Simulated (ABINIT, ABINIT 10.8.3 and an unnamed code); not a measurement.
**TiO2 (Rutile): one GW calculation in two programs**

Aim: repeat a many-body step on TiO2 (Rutile) in a second program.

Method: PBE and many-body steps on it, plane waves, in ABINIT 10.8.3 and the unnamed code.

Most raw output is cut from this account.

## Step 1: Starting point

It takes space group P4_2/mnm (No. 136, tetragonal). Conventional cell: a = 4.592 Å, b = 4.592 Å, c = 2.957 Å, α = 90.00°, β = 90.00°, γ = 90.00°. Nearest to Ti lie 6 O at 1.95 to 1.98 Å. O has 3 Ti at 1.95 to 1.98 Å nearest. Farther neighbours and most contacts between anions are not listed.

The cell and positions come from the Crystallography Open Database and are kept as given unless a step says otherwise.

## Step 2: Empty states on the mesh, 4×4×4 mesh, 199 bands

This step: ABINIT 10.8.3; DFT, PBE, plane waves, norm-conserving pseudopotentials.

The sums over transitions need many empty states on a uniform mesh; this step solves for them.

File run.abi:

```
acell 3*1.0 Angstrom
rprim 
  4.592200000000 0.000000000000 0.000000000000
  0.000000000000 4.592200000000 0.000000000000
  0.000000000000 0.000000000000 2.957400000000
ntypat 2
znucl 22 8
natom 6
typat 1 1 2 2 2 2
xred 
  0.000000000000 0.000000000000 0.000000000000
  0.500000000000 0.500000000000 0.500000000000
  0.304960000000 0.304960000000 0.000000000000
  0.195040000000 0.804960000000 0.500000000000
  0.695040000000 0.695040000000 0.000000000000
  0.804960000000 0.195040000000 0.500000000000
pp_dirpath "pseudos"
pseudos "Ti.upf, O.upf"
ecut 38
ngkpt 4 4 4
nshiftk 1
shiftk 0 0 0
kptopt 1
chksymbreak 0
irdden 1
istwfk *1
nband 199
prtvol 0
optdriver 6
gwr_task "HDIAGO"
paral_kgb 0
occopt 1
indata_prefix "in"
outdata_prefix "out"
tmpdata_prefix "tmp"
```

Command:

```sh
> OMP_NUM_THREADS=1 mpirun -n 8 abinit run.abi > log
```

The job ended (8 MPI ranks of Arm Neoverse V2, shared host).

Numbers from this step:

```
gap                                                           : 1.917 eV
k of the valence top                                          : 0, 0, 0
k of the conduction bottom                                    : 0, 0, 0
least direct gap                                              : 1.917 eV
k points computed                                             : 18
lowest point of the top converged band, above the valence top : 98.8452 eV
```

On this mesh the gap is 1.917 eV.

The density comes from a self-consistent run that is not shown.

## Step 3: Screening, 4×4×4 mesh, 92 bands, screening to 114.3 eV

The RPA dielectric matrix is built and inverted for each q.

This step: RPA screening on PBE, plane waves, norm-conserving pseudopotentials.

Changes to run.abi since step 2:

```diff
@@ -24,10 +24,11 @@
 chksymbreak 0
-irdden 1
 istwfk *1
-nband 199
-prtvol 0
-optdriver 6
-gwr_task "HDIAGO"
-paral_kgb 0
 occopt 1
+irdwfk 1
+optdriver 3
+nband 92
+ecuteps 4.2
+inclvkb 2
+awtr 1
+symchi 1
 indata_prefix "in"
```

Numbers from this step:

| Quantity | Value |
| --- | --- |
| ε∞ with local fields, on this mesh, along the program's q direction | 8.562 |
| the same without local fields | 8.952 |
| plasma frequency | 32.58 eV |
| plane waves in the screening matrix | 181 |

Local fields lower ε∞ by 4 %. On a Γ-centred mesh this coarse the value itself is usually too large, while a short band sum pulls it down.

## Step 4: ABINIT, norm-conserving, Godby-Needs plasmon pole

The self-energy is evaluated for the states that the input lists, and the levels follow from it, in one-shot runs by the linearised quasiparticle equation.

This step: G0W0 on PBE, plane waves, norm-conserving pseudopotentials.

Changes to run.abi since step 3:

```diff
@@ -27,8 +27,15 @@
 irdwfk 1
-optdriver 3
+optdriver 4
 nband 92
+gwcalctyp 0
+ecutsigx 38
+symsigma 1
+nkptgw 1
+kptgw 
+  0.0000000000 0.0000000000 0.0000000000
+bdgw 
+  22 26
 ecuteps 4.2
-inclvkb 2
-awtr 1
-symchi 1
+irdscr 1
+ppmodel 1
 indata_prefix "in"
```

Numbers from this step:

```yaml
g0w0_gap_on_the_points_computed: 3.380 eV
starting_gap_on_the_mesh: 1.917 eV
k_of_the_valence_top: 0, 0, 0
k_of_the_conduction_bottom: 0, 0, 0
z_at_the_valence_top: 0.765
z_at_the_conduction_bottom: 0.78
least_direct_g0w0_gap_on_the_computed_points: 3.380 eV
```

The gap on the mesh goes from 1.92 eV to 3.38 eV, a correction of +1.46 eV.

## Step 5: Screening, 4×4×4 mesh, 92 bands, screening to 114.3 eV

This step: RPA screening on PBE, plane waves, norm-conserving pseudopotentials.

Changes to run.abi since step 4:

```diff
@@ -27,15 +27,13 @@
 irdwfk 1
-optdriver 4
+optdriver 3
 nband 92
-gwcalctyp 0
-ecutsigx 38
-symsigma 1
-nkptgw 1
-kptgw 
-  0.0000000000 0.0000000000 0.0000000000
-bdgw 
-  22 26
 ecuteps 4.2
-irdscr 1
-ppmodel 1
+inclvkb 2
+awtr 1
+symchi 1
+gwcalctyp 2
+nfreqre 16
+freqremax 40 eV
+nfreqim 8
+spmeth 0
 indata_prefix "in"
```

This step gave:

```yaml
eps_infinity_with_local_fields_on_this_mesh_along_the_program_s_q_direction: 8.562
the_same_without_local_fields: 8.952
plasma_frequency: 32.58 eV
plane_waves_in_the_screening_matrix: 181
```

## Step 6: ABINIT, norm-conserving, contour deformation

This step: G0W0 on PBE, plane waves, norm-conserving pseudopotentials.

Changes to run.abi since step 5:

```diff
@@ -27,13 +27,14 @@
 irdwfk 1
-optdriver 3
+optdriver 4
 nband 92
+gwcalctyp 2
+ecutsigx 38
+symsigma 1
+nkptgw 1
+kptgw 
+  0.0000000000 0.0000000000 0.0000000000
+bdgw 
+  22 26
 ecuteps 4.2
-inclvkb 2
-awtr 1
-symchi 1
-gwcalctyp 2
-nfreqre 16
-freqremax 40 eV
-nfreqim 8
-spmeth 0
+irdscr 1
 indata_prefix "in"
```

This step gave:

* G0W0 gap on the points computed: 3.402 eV
* starting gap on the mesh: 1.917 eV
* k of the valence top: 0, 0, 0
* k of the conduction bottom: 0, 0, 0
* Z at the valence top: 0.702
* Z at the conduction bottom: 0.714
* least direct G0W0 gap on the computed points: 3.402 eV

Against G0W0 in ABINIT (4×4×4 mesh, 92 bands, screening to 114.3 eV, Godby-Needs plasmon pole), the gap moves by +0.022 eV.

## Step 7: unnamed code, norm-conserving, Godby-Needs plasmon pole

This step: unnamed code; G0W0 on PBE, plane waves, norm-conserving pseudopotentials.

G0W0 replaces the xc potential by the self-energy, built once from these orbitals. Only a window of levels is corrected, while the sums run over the empty bands that the input names.

File input.yaml:

```yaml
crystal:
  lattice:
    - [4.5922, 0.0, 0.0]
    - [0.0, 4.5922, 0.0]
    - [0.0, 0.0, 2.9574]
  atoms:
    - { symbol: Ti, position: [0.0, 0.0, 0.0] }
    - { symbol: Ti, position: [0.5, 0.5, 0.5] }
    - { symbol: O, position: [0.30496, 0.30496, 0.0] }
    - { symbol: O, position: [0.19504, 0.80496, 0.5] }
    - { symbol: O, position: [0.69504, 0.69504, 0.0] }
    - { symbol: O, position: [0.80496, 0.19504, 0.5] }
kpoints:
  mp_grid: { grid: [4, 4, 4] }
hamiltonian:
  xc: pbe
  pseudopotentials: { kind: nc, accuracy: standard }
scf:
  occupations: { method: fixed }
gw:
  n_empty_bands: 68
  ecut_chi: 114.29
  qp_bands: [v2, c2]
  qp_kpoints: [[0.0, 0.0, 0.0]]
  screening: { model: godby_needs }
  pair_densities: pseudo
  plasmon_pole_fit_frequency: 32.5763
basis:
  ecutwfc: 1034.03
```

Command:

```sh
> dft run input.yaml --threads 8 --pin off --max-ram 14745MiB --backend cpu --events-out ev --progress --plain --runs-dir out
```

Elapsed: 9.5 s, on 8 threads; peak memory 0.78 GiB.

This step gave:

| Item | Value |
| --- | --- |
| G0W0 gap on the points computed | 3.398 eV |
| starting gap on the mesh | 1.910 eV |
| Z at the valence top | 0.7643 |
| Z at the conduction bottom | 0.7810 |
| k of the valence top | 0, 0, 0 |
| k of the conduction bottom | 0, 0, 0 |
| gap by the linearised equation | 3.416 eV |

Against G0W0 in ABINIT (4×4×4 mesh, 92 bands, screening to 114.3 eV, Godby-Needs plasmon pole), the gap moves by +0.018 eV.

## Step 8: unnamed code, PAW, contour deformation

This step: G0W0 on PBE, plane waves, PAW.

Changes to input.yaml since step 7:

```diff
@@ -16,3 +16,2 @@
   xc: pbe
-  pseudopotentials: { kind: nc, accuracy: standard }
 scf:
@@ -24,6 +23,2 @@
   qp_kpoints: [[0.0, 0.0, 0.0]]
-  screening: { model: godby_needs }
-  pair_densities: pseudo
-  plasmon_pole_fit_frequency: 32.5763
-basis:
-  ecutwfc: 1034.03
+  screening: { model: contour_deformation }
```

Wall time 6.3 s (8 threads); peak memory 0.46 GiB; 42 s of CPU time.

Numbers from this step:

* G0W0 gap on the points computed: 3.346 eV
* starting gap on the mesh: 1.891 eV
* Z at the valence top: 0.7071
* Z at the conduction bottom: 0.7180
* k of the valence top: 0, 0, 0
* k of the conduction bottom: 0, 0, 0
* gap by the linearised equation: 3.430 eV

Against G0W0 in ABINIT (4×4×4 mesh, 92 bands, screening to 114.3 eV, contour deformation), the gap moves by −0.056 eV.

## Step 9: unnamed code, norm-conserving, contour deformation

This step: G0W0 on PBE, plane waves, norm-conserving pseudopotentials.

Changes to input.yaml since step 8:

```diff
@@ -16,2 +16,3 @@
   xc: pbe
+  pseudopotentials: { kind: nc, accuracy: standard }
 scf:
@@ -24 +25,4 @@
   screening: { model: contour_deformation }
+  pair_densities: pseudo
+basis:
+  ecutwfc: 1034.03
```

Run time: 10 s. Hardware: 8 threads; peak memory 0.78 GiB; 75 s of CPU time.

Numbers from this step:

```
G0W0 gap on the points computed : 3.360 eV
starting gap on the mesh        : 1.910 eV
k of the valence top            : 0, 0, 0
k of the conduction bottom      : 0, 0, 0
gap by the linearised equation  : 3.444 eV
```

Against G0W0 in ABINIT (4×4×4 mesh, 92 bands, screening to 114.3 eV, contour deformation), the gap moves by −0.042 eV.

## Step 10: The runs together

Times are wall times on the hardware named with each run, good to a factor of about two.

| run | mesh | bands | screening cutoff (eV) | DFT gap (eV) | gap on the mesh (eV) | direct (eV) | ε∞ used | time |
| --- | --- | --- | --- | --- | --- | --- | --- | --- |
| ABINIT, norm-conserving, Godby-Needs plasmon pole | 4×4×4 | 92 | 114.3 | 1.917 | 3.380 | 3.380 | 8.56 | - |
| ABINIT, norm-conserving, contour deformation | 4×4×4 | 92 | 114.3 | 1.917 | 3.402 | 3.402 | 8.56 | - |
| unnamed code, norm-conserving, Godby-Needs plasmon pole | 4×4×4 | 92 | 114.29 | 1.910 | 3.398 | - | 7.74 | 9.5 s |
| unnamed code, PAW, contour deformation | 4×4×4 | 92 | 114.29 | 1.891 | 3.346 | - | 7.85 | 6.3 s |
| unnamed code, norm-conserving, contour deformation | 4×4×4 | 92 | 114.29 | 1.910 | 3.360 | - | 7.74 | 10 s |

## Step 11: Outcome

```yaml
abinit_norm_conserving_godby_needs_plasmon_pole: 3.380 eV
abinit_norm_conserving_contour_deformation: 3.402 eV
dft_norm_conserving_godby_needs_plasmon_pole: 3.398 eV
dft_paw_contour_deformation: 3.346 eV
dft_norm_conserving_contour_deformation: 3.360 eV
known_limits: not at the basis limit; coarse k mesh
```

In words: unnamed code, norm-conserving, Godby-Needs plasmon pole lies +0.018 eV from ABINIT, norm-conserving, Godby-Needs plasmon pole; the starts differ by −0.007 eV and the shifts by +0.025 eV. The unnamed code solves the quasiparticle equation for its root while ABINIT linearises it; linearised, the unnamed code gives 3.416 eV, +0.036 eV from ABINIT. The unnamed code, PAW, contour deformation lies −0.056 eV from ABINIT, norm-conserving, contour deformation; the starts differ by −0.026 eV and the shifts by −0.030 eV. The unnamed code solves the quasiparticle equation for its root while ABINIT linearises it; linearised, the unnamed code gives 3.430 eV, +0.028 eV from ABINIT. The unnamed code, norm-conserving, contour deformation lies −0.042 eV from ABINIT, norm-conserving, contour deformation; the starts differ by −0.007 eV and the shifts by −0.035 eV. The unnamed code solves the quasiparticle equation for its root while ABINIT linearises it; linearised, the unnamed code gives 3.444 eV, +0.042 eV from ABINIT. Rows with PAW differ in potentials and in the treatment of core-valence exchange; only pairs with norm-conserving files and the same frequency model test the programs themselves. The unnamed code builds its density on the GW mesh itself and its time holds the whole chain; ABINIT read a density from a denser mesh. Bands and cutoff are finite, so the gap is not at the basis limit. The miss can reach some tenths of an eV and take either sign; the mesh is an error of its own. In the G0W0 runs levels were corrected at 1 k point alone, so a gap called «on the mesh» is the least over those, and an edge elsewhere would be missed. The 4×4×4 mesh is coarse for this cell (its supercell is 12 Å along the shortest edge). The RPA ε∞ on it, from the PBE start, is 7.14 and 8.93; such meshes misread the long-range screening, most where the gap is narrow.

[Paths, hosts, dates, memory and timing lines, banners, echoed tables and standing remarks are left out of the program output.]

[Logs are printed without paths, hosts, clocks, repeated set-up lines and the standing remarks that a program may print on its own settings, such as how far it seeks lower states.]

[Runs of the session that timed out or met a known fault of the program may be left out.]

[Hosts, paths, dates, database ids (printed as entryN), source tags and the programs' standing remarks are cut or masked in the printed files.]

[G0W0 gaps are taken among the corrected bands and points alone; a level outside them can change the order at an edge.]

[Where the unnamed code stands beside ABINIT at settings called matched, ABINIT's density can come from a denser mesh and the files from another edition; pairs whose starting gaps differed by over 0.03 eV were left out, so agreement reads better than it is.]
